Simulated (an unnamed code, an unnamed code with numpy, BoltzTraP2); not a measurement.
**MnBr2: gap and masses at several levels of theory**

Aim: how much do the gap and the masses of MnBr2 depend on the level of theory, and what does each level cost?

Calculated with the unnamed code; DFT PBEsol, scalar-relativistic, plane waves, PAW, in the first sound run; inputs show where later runs differ.

This is a report of a sequence of runs, with most program output left out.

The database entry behind the starting cell has ideal inner coordinates that were not refined, so it need not match the best structure at ambient conditions.

## 1. The starting structure

It takes space group P-3m1 (No. 164, trigonal). The conventional cell has a = 3.820 Å, b = 3.820 Å, c = 6.190 Å, α = 90.00°, β = 90.00°, γ = 120.00°. Mn has 6 Br at 2.69 Å nearest. Br has 3 Mn at 2.69 Å nearest. Farther neighbours and most contacts between anions are not listed.

## 2. Run at the given cell

The cell keeps its given size, so that the results do not carry the functional's error in volume. The ions relax in it.

input.yaml

```yaml
crystal:
  lattice:
    - [3.82, 0.0, 0.0]
    - [-1.91, 3.308217, 0.0]
    - [0.0, 0.0, 6.19]
  atoms:
    - { symbol: Mn, position: [0.0, 0.0, 0.0], spin: 4.86 }
    - { symbol: Br, position: [0.333333, 0.666667, 0.25], spin: 0.12 }
    - { symbol: Br, position: [0.666667, 0.333333, 0.75], spin: 0.12 }
kpoints:
  mp_grid: { grid: [9, 9, 6] }
hamiltonian:
  xc: pbesol
scf:
  occupations: { method: gaussian, width: 0.02 }
output:
  forces: true
  stress: true
  eigenvalues: true
  populations: true
  write_density: true
  write_potential: true
  elf: true
  volumetric_format: npy
magnetization:
  spin_polarized: true
relax:
  adjacent_minimum: "off"
  f_tol: 0.001
  max_steps: 60
```

On the command line:

```sh
dft run input.yaml --threads 2 --pin off --max-ram 5120MiB --backend cpu --events-out ev --progress --plain --runs-dir out
```

It took 8.4 s on 2 threads of AMD EPYC 9R45, shared host; peak memory 0.55 GiB.

The steps of the relaxation:

| step | energy less that of the first step (eV) | largest force component (eV/Å) |
| --- | --- | --- |
| 1 | 0.0000 | 0.3994 |
| 2 | 0.0068 | 0.4730 |
| 3 | -0.0259 | 0.0087 |
| 4 | -0.0259 | 0.0000 |

Relaxation step 2 was tried and not accepted.

The run keeps the 12 symmetry operations that it works with, so distortions that break them were not tested.

The atoms that moved most (Å):

| atom | dx | dy | dz | length |
| --- | --- | --- | --- | --- |
| Br2 | 0.000 | 0.000 | -0.064 | 0.064 |
| Br3 | 0.000 | 0.000 | 0.064 | 0.064 |

The relaxed structure:

```cif
data_structure
_symmetry_space_group_name_H-M 'P 1'
_symmetry_Int_Tables_number 1
_cell_length_a 3.8200
_cell_length_b 3.8200
_cell_length_c 6.1900
_cell_angle_alpha 90.000
_cell_angle_beta 90.000
_cell_angle_gamma 120.000
_cell_volume 78.23
loop_
_atom_site_label
_atom_site_type_symbol
_atom_site_fract_x
_atom_site_fract_y
_atom_site_fract_z
_atom_site_occupancy
Mn1 Mn 0.00000 0.00000 0.00000 1
Br2 Br 0.33333 0.66667 0.23964 1
Br3 Br 0.66667 0.33333 0.76036 1
```

Numbers from this step:

```yaml
free_energy: -9343.7768 eV
magnetization: 5.000 μB
absolute_magnetization: 5.000 μB
site_moments: 4.382, 0.1139, 0.1139 μB
pressure: 0.09268 GPa
energy_per_atom: -3114.5923 eV
volume_per_atom: 26.08 Å³
gap_by_spin: 2.701, 2.602 eV
vbm_k: 0, 0, -0.5
cbm_k: 0, 0.4444, 0
gap_on_the_ground_state_mesh: 1.289 eV
direct_gap_on_the_ground_state_mesh: 1.379 eV
```

From the first step to the last the energy fell by 0.026 eV, and the largest move was 0.06 Å (Br2 and 1 other atom alike).

## 3. Effective masses

Central differences along 13 directions give the curvature at each extremum. Two step lengths are used, which the caption names.

input.yaml

```yaml
crystal:
  lattice:
    - [3.8199999755, 0.0, 0.0]
    - [-1.9099999877, 3.3082170212, 0.0]
    - [0.0, 0.0, 6.19]
  atoms:
    - { symbol: Mn, position: [0.0, 0.0, 0.0], spin: 4.82 }
    - { symbol: Br, position: [0.3333333333, 0.6666666667, 0.2396372578], spin: 0.13 }
    - { symbol: Br, position: [0.6666666667, 0.3333333333, 0.7603627422], spin: 0.13 }
kpoints:
  mp_grid: { grid: [9, 9, 6] }
hamiltonian:
  xc: pbesol
scf:
  occupations: { method: gaussian, width: 0.01 }
  n_extra_bands: 9
output:
  eigenvalues: true
  populations: true
  eigenstates:
    kpoints:
      - [0.0, -0.5, 0.0]
      - [0.004863775, -0.502431888, 0.0]
      - [0.0, -0.495787847, 0.0]
      - [0.0, -0.5, 0.007881353]
      - [0.003439208, -0.498741162, 0.0]
      - [0.003439208, -0.504698046, 0.0]
      - [0.003439208, -0.501719604, 0.005572958]
      - [0.003439208, -0.501719604, -0.005572958]
      [... 204 more points cut here ...]
magnetization:
  spin_polarized: true
checkpoint:
  read: start.run
  write: ck
  compress: false
  write_wavefunctions: false
  write_every: 100000
```

The job ended after 4.7 s (2 threads; peak memory 0.61 GiB; 9.2 s of CPU time).

This step gave:

```
free energy                     : -9343.7769 eV
gap                             : 1.277 eV
least direct gap at the extrema : 1.362 eV
```

Principal masses from central differences at 0.008 and 0.03 1/Å; none where several bands meet, where no mass tensor could be fitted or where the gap at the point is too small for a parabola. Band extrema:

| band | point | k1 | k2 | k3 | valleys in the zone | degeneracy | E - E_VBM (eV) | direct gap there (eV) | m1 (m_e) | m2 (m_e) | m3 (m_e) | DOS mass of one valley (m_e) | conductivity mass (m_e) | non-parabolicity (1/eV) |
| --- | --- | --- | --- | --- | --- | --- | --- | --- | --- | --- | --- | --- | --- | --- |
| conduction | M | 0 | -0.5 | 0 | 3 | 1 | 1.277 | 1.362 | 0.569 | 3.53 | 23 | 3.59 | 1.44 | - |
| conduction | A | 0 | 0 | -0.5 | 1 | 2 | 1.618 | 1.618 | - | - | - | - | - | - |
| valence | A | 0 | 0 | -0.5 | 1 | 2 | 0 | 1.618 | - | - | - | - | - | - |
| valence | M | 0 | -0.5 | 0 | 3 | 1 | -0.0849 | 1.362 | 0.435 | 1.91 | 9.85 | 2.02 | 1.03 | - |

The refined gap is 1.277 eV, 12 meV under the value on the ground-state mesh, which misses an extremum.

## 4. Self-consistent run, r2SCAN

The same cell under r2SCAN, with the cutoff that its files recommend.

This step: DFT r2SCAN, scalar-relativistic, plane waves, PAW (unnamed code).

input.yaml, the sections that differ from step 3:

```yaml
hamiltonian:
  xc: r2scan
scf:
  occupations: { method: gaussian, width: 0.01 }
output:
  forces: true
  stress: true
  eigenvalues: true
  populations: true
# crystal, kpoints, magnetization: as in step 3
# checkpoint: removed
```

Elapsed: 6.7 s, on 2 threads; peak memory 0.75 GiB; 13 s of CPU time.

Numbers from this step:

```yaml
free_energy: -9493.3990 eV
absolute_magnetization: 5.001 μB
site_moments: 4.488, 0.09553, 0.09553 μB
pressure: 2.199 GPa
energy_per_atom: -3164.4663 eV
gap_by_spin: 3.669, 3.589 eV
gap_on_the_ground_state_mesh: 2.460 eV
direct_gap_on_the_ground_state_mesh: 2.558 eV
```

At this level the gap is 2.46 eV on the k-mesh of the self-consistent run, which can miss the band edges. The cell carries a net spin moment of 5.00 μB and an absolute one of 5.00 μB.

## 5. Curvature at the band edges, r2SCAN

input.yaml

```yaml
crystal:
  lattice:
    - [3.8199999755, 0.0, 0.0]
    - [-1.9099999877, 3.3082170212, 0.0]
    - [0.0, 0.0, 6.19]
  atoms:
    - { symbol: Mn, position: [0.0, 0.0, 0.0], spin: 4.94 }
    - { symbol: Br, position: [0.3333333333, 0.6666666667, 0.2396372578] }
    - { symbol: Br, position: [0.6666666667, 0.3333333333, 0.7603627422] }
kpoints:
  mp_grid: { grid: [9, 9, 6] }
hamiltonian:
  xc: r2scan
scf:
  occupations: { method: gaussian, width: 0.01 }
  n_extra_bands: 9
output:
  eigenvalues: true
  populations: true
  eigenstates:
    kpoints:
      - [0.0, -0.5, 0.0]
      - [0.004863775, -0.502431888, 0.0]
      - [0.0, -0.495787847, 0.0]
      - [0.0, -0.5, 0.007881353]
      - [0.003439208, -0.498741162, 0.0]
      - [0.003439208, -0.504698046, 0.0]
      - [0.003439208, -0.501719604, 0.005572958]
      - [0.003439208, -0.501719604, -0.005572958]
      [... 151 more points cut here ...]
magnetization:
  spin_polarized: true
checkpoint:
  read: start.run
  write: ck
  compress: false
  write_wavefunctions: false
  write_every: 100000
```

It took 7.3 s on 2 threads; peak memory 0.76 GiB; 14 s of CPU time.

Numbers from this step:

| Quantity | Value |
| --- | --- |
| site moments | 4.488, 0.09552, 0.09552 μB |
| gap | 2.445 eV |
| least direct gap at the extrema | 2.538 eV |

Principal masses from central differences at 0.008 and 0.03 1/Å; none where several bands meet, where no mass tensor could be fitted or where the gap at the point is too small for a parabola. Band extrema:

| band | point | k1 | k2 | k3 | valleys in the zone | degeneracy | E - E_VBM (eV) | direct gap there (eV) | m1 (m_e) | m2 (m_e) | m3 (m_e) | DOS mass of one valley (m_e) | conductivity mass (m_e) | non-parabolicity (1/eV) |
| --- | --- | --- | --- | --- | --- | --- | --- | --- | --- | --- | --- | --- | --- | --- |
| conduction | M | 0 | -0.5 | 0 | 3 | 1 | 2.445 | 2.538 | 0.549 | 2.84 | 12.4 | 2.68 | 1.33 | - |
| valence | A | 0 | 0 | -0.5 | 1 | 2 | 0 | 2.868 | - | - | - | - | - | - |
| valence | M | 0 | -0.5 | 0 | 3 | 1 | -0.0931 | 2.538 | 0.435 | 1.89 | 12.7 | 2.18 | 1.03 | - |

The gap goes from 1.28 eV at the first level to 2.45 eV.

## 6. The levels side by side

This step: a comparison of the levels above (unnamed code with numpy post-processing).

Conductivity masses. Electrons: thermal values at 300 K, over all valleys and branches. Holes: thermal values at 300 K, over all valleys and branches. CPU times add up the ground-state, band and mass runs of each level on shared hosts; where the first level's ground state is a relaxation, they do not compare like with like.

| level | gap (eV) | VBM | CBM | electron conductivity mass (mₑ) | hole conductivity mass (mₑ) | CPU (s) |
| --- | --- | --- | --- | --- | --- | --- |
| PBEsol, PAW | 1.277 | A | M | 1.73 | 1.41 | 39 |
| r2SCAN, PAW | 2.445 | A | M | 1.56 | 1.43 | 50 |

## 7. Summary of results

| Quantity | Value |
| --- | --- |
| PBEsol, PAW | gap 1.28 eV, A to M, electron conductivity mass 1.73 mₑ |
| r2SCAN, PAW | gap 2.45 eV, A to M, electron conductivity mass 1.56 mₑ |

What this shows: The electron mass moves less than the gap (1.6 to 1.7 mₑ), so the choice among these levels matters little for it. At the common cell the levels leave pressures from 0.1 to 2.2 GPa; each relaxed on its own would give another gap. Every level here is semilocal, and such functionals tend to give gaps that are too small, so their spread is no measure of the error. All levels share one cell, so the differences come from the level of theory, with the cutoffs and files that go with it.

[Launcher and loader lines and one remark on files are left out of these logs.]

[Logs are printed without paths, hosts, clocks, repeated set-up lines and the standing remarks that a program may print on its own settings, such as how far it seeks lower states.]

[Hosts, paths, dates, database ids (printed as entryN), source tags and the programs' standing remarks are cut or masked in the printed files.]
